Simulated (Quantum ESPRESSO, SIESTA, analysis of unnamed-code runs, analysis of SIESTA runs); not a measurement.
# H_i (bond centre, by F) in CaF2 (Fm-3m): how far do the levels depend on the k-points? (SIESTA), part 2 of 2

Question: at which Fermi levels does H_i (bond centre, by F) in CaF2 (Fm-3m) change its charge, and how much of the answer depends on the k-points? The model is a cell of 81 host atoms with 1 H put in.

SIESTA 5.4.2; SIESTA numerical-orbital DFT, PBEsol, DZP basis, PseudoDojo 0.4.1 potentials converted to PSML; charged supercells in a uniform background, point-charge correction with alignment at far sites; the defect is named by its starting site, which the atom put in leaves on relaxing, at some charges or all.

So far. Step 3 (Relaxing each charge state): Against the host's sites the lattice moves most at charge −1 (2.27 Å); the smallest move among the states is 0.47 Å. Step 3 (Relaxing each charge state): At charge −1, 0 and +1 the atom put in ends up to 0.96 Å from where it was put, so the defect's name tells the start alone.

### 4. Corrections and levels

A charged cell interacts with its images and the background. The point-charge term, screened by the static dielectric constant, takes that out, and the potential far from the defect is aligned with the host's. Chemical potentials: F (F2 molecule) and H (H2 molecule), run alike.

By state, in eV; the first energy still holds the atoms taken out or put in:

| charge | moment (μB) | energy over the host, electrons at the valence top | point-charge term | potential shift at far sites | its spread | correction |
| --- | --- | --- | --- | --- | --- | --- |
| −1 | 0 | -9.104 | 0.247 | 0.011 | 0.141 | 0.236 |
| 0 | 1 | -11.978 | 0.000 | - | - | 0.000 |
| +1 | 0 | -17.183 | 0.247 | 0.035 | 0.066 | 0.282 |

Potentials at atomic sites for charge −1, some of the atoms; distances and the model charge refer to the site on which the defect was built:

```
atom  distance from that site (Å)  potential less the host's (eV)  point-charge model (eV)
Ca43                        1.271                           0.005                    0.912
 F36                        3.041                          -0.162                    0.123
 F15                        4.070                           0.162                   -0.001
Ca52                        4.088                          -0.087                   -0.003
Ca58                        4.925                          -0.067                   -0.058
 F48                        4.988                          -0.170                   -0.050
 F17                        5.315                           0.131                   -0.068
 F30                        5.673                          -0.168                   -0.075
 F21                        6.273                           0.141                   -0.099
Ca55                        6.299                          -0.083                   -0.100
 F80                        7.638                          -0.130                   -0.113
```

Over the charge states the far sites scatter by a standard deviation of up to 0.14 eV about the model, a measure of how poorly the alignment is known.

Chemical potentials of the elements' reference phases in the same program. Formation energy by charge state (elemental references; gap 6.52 eV):

```csv
charge,at valence top (eV),at conduction bottom (eV),correction included (eV)
+1,-1.43,5.09,0.28
0,3.49,3.49,0.00
−1,6.60,0.08,0.24
```

| Fermi level (eV) | lowest formation energy (eV) |
| --- | --- |
| 0.00 | -1.43 |
| 0.59 | -0.84 |
| 1.18 | -0.25 |
| 1.78 | 0.35 |
| 2.37 | 0.94 |
| 2.96 | 1.53 |
| 3.56 | 2.13 |
| 4.15 | 2.45 |
| 4.74 | 1.86 |
| 5.34 | 1.27 |
| 5.93 | 0.67 |
| 6.52 | 0.08 |

So at this level: (+1/0) at 4.92 eV (5.21 without the correction) and (0/−1) at 3.11 eV (2.87 without the correction), in a gap of 6.52 eV. Charge 0 is not the lowest at any Fermi level, so the levels next to it are not crossed: the charge changes at (+1/−1), 4.02 eV.

### 5. SIESTA, PBEsol, DZP, 2×2×2

The k-points change from one point at (¼, ¼, ¼) to 2×2×2 shifted by half a step on the same structures. A defect state disperses through its periodic images, and a carrier in a host band fills it differently at other k-points; both move the energies of the states that hold these electrons.

File defect.fdf:

```
SystemName                      Ca27HF54
SystemLabel                     defect
NumberOfSpecies                 3
NumberOfAtoms                   82
%block ChemicalSpeciesLabel
  1   20 Ca
  2    9 F
  3    1 H
%endblock ChemicalSpeciesLabel
LatticeConstant                 1.0 Ang
%block LatticeVectors
     0.000474000     8.266131000     8.266131000
     8.266131000     0.000474000     8.266131000
     8.266131000     8.266131000     0.000474000
%endblock LatticeVectors
AtomicCoordinatesFormat         Fractional
%block AtomicCoordinatesAndAtomicSpecies
    -0.001029814    -0.001217337     0.002611397  1
     0.248301792     0.248040833     0.254934780  2
[... 2 atom lines left out ...]
     0.248525177     0.248273775     0.588139560  2
[... 8 atom lines left out ...]
     0.247579736     0.582425109     0.589072251  2
[... 17 atom lines left out ...]
     0.582736516     0.247250904     0.589144597  2
[... 7 atom lines left out ...]
     0.339715861     0.339519506     0.330117592  1
[... 2 atom lines left out ...]
     0.330927992     0.330591782     0.674872097  1
[... 38 atom lines left out ...]
     0.410183678     0.409763869     0.439163952  3
%endblock AtomicCoordinatesAndAtomicSpecies
%block kgrid.MonkhorstPack
    2   0   0  0.50
    0   2   0  0.50
    0   0   2  0.50
%endblock kgrid.MonkhorstPack
XC.Functional                   GGA
XC.Authors                      PBEsol
PAO.BasisSize                   DZP
PAO.EnergyShift                 0.005 Ry
Mesh.Cutoff                     300 Ry
NetCharge                       -1.0
OccupationFunction              FD
ElectronicTemperature           0.01 eV
MaxSCFIterations                150
SCF.MustConverge                true
SCF.Mixer.Method                Pulay
SCF.Mixer.Weight                0.2
SCF.Mixer.History               10
SCF.DM.Tolerance                1.0e-4
SCF.H.Tolerance                 1.0e-3 eV
WriteForces                     true
Charge.Mulliken                 end
SaveRho                         true
SaveElectrostaticPotential      true
Charge.Hirshfeld                end
Charge.Voronoi                  end
```

On the command line:

```sh
$ OMP_NUM_THREADS=1 siesta defect.fdf > defect.out
```

On the kept structures the largest force at this level is 0.06 eV/Å, so they are close to rest here too.

By state, in eV; the first energy still holds the atoms taken out or put in:

```csv
charge,moment (μB),"energy over the host, electrons at the valence top",point-charge term,potential shift at far sites,its spread,correction
−1,0,-9.090,0.247,0.010,0.141,0.237
0,1,-11.969,0.000,-,-,0.000
+1,0,-17.179,0.247,0.035,0.066,0.282
```

Against the first level the gap goes from 6.52 to 6.52 eV, and the level that moves most, (0/−1), from 3.11 to 3.12 eV. Both gaps come from the dense mesh of the unit cell, so this step does not test the gap. Charge 0 is not the lowest at any Fermi level, so the levels next to it are not crossed: the charge changes at (+1/−1), 4.02 eV.

### 6. Side by side

Gap and levels in eV, each above its own valence top:

| level of method | gap | (+1/0) | (0/−1) | runs |
| --- | --- | --- | --- | --- |
| SIESTA, PBEsol, DZP, k = ¼ | 6.52 | 4.92 | 3.11 | relaxations |
| SIESTA, PBEsol, DZP, 2×2×2 | 6.52 | 4.93 | 3.12 | single points |

Formation energies in eV with the Fermi level at the valence top and the elements as references, each run at its own level:

```
           level of method     +1     0    −1
SIESTA, PBEsol, DZP, k = ¼  -1.43  3.49  6.60
SIESTA, PBEsol, DZP, 2×2×2  -1.43  3.50  6.62
```

### 7. What came out

* gap of the host (SIESTA, PBEsol): 6.52 eV
* largest shift of a level that keeps clear of the band edges, SIESTA, PBEsol, DZP, 2×2×2: 0.01 eV
* level (plus 1/minus 1), SIESTA, PBEsol, DZP, k = ¼: 4.02 eV above the valence top
* level (plus 1/minus 1), SIESTA, PBEsol, DZP, 2×2×2: 4.02 eV above the valence top

At the level trusted most (SIESTA, PBEsol, DZP, 2×2×2) the charge changes at 4.02 eV (+1/−1) above the valence top, in a gap of 6.52 eV. Going to PBEsol, DZP, 2×2×2 moves the levels that keep clear of the band edges by at most 0.01 eV. Only the charges −1, 0 and +1 were placed; others may be stable too. SIESTA's default basis gives Ca no d functions, which their compounds' conduction bands and lattices need. What this leaves open: PBEsol makes the gap too small and tends to spread out bound carriers; where a gas molecule sets a chemical potential or the host's formation energy, its binding is uncorrected.

[Logs are printed without paths, hosts, clocks, repeated set-up lines and the standing remarks that a program may print on its own settings, such as how far it seeks lower states.]

[Hosts, paths, dates, database ids (printed as entryN), source tags and the programs' standing remarks are cut or masked in the printed files.]

[For some hosts the program warned that the k-mesh of the response run may be too coarse for force constants and the static dielectric constant; such warnings are not shown here.]

[Charge tables in the logs are Mulliken or Hirshfeld populations, whose sizes and signs can differ; where basis functions stand at a vacancy, SIESTA counts their charge against the missing atom's valence.]

[In relaxation paths of CP2K, step 0 can be the structure after the first move, since the trajectory file begins there, and the last row can be the final structure solved once more.]

[This study's Quantum ESPRESSO runs used version 7.5.]
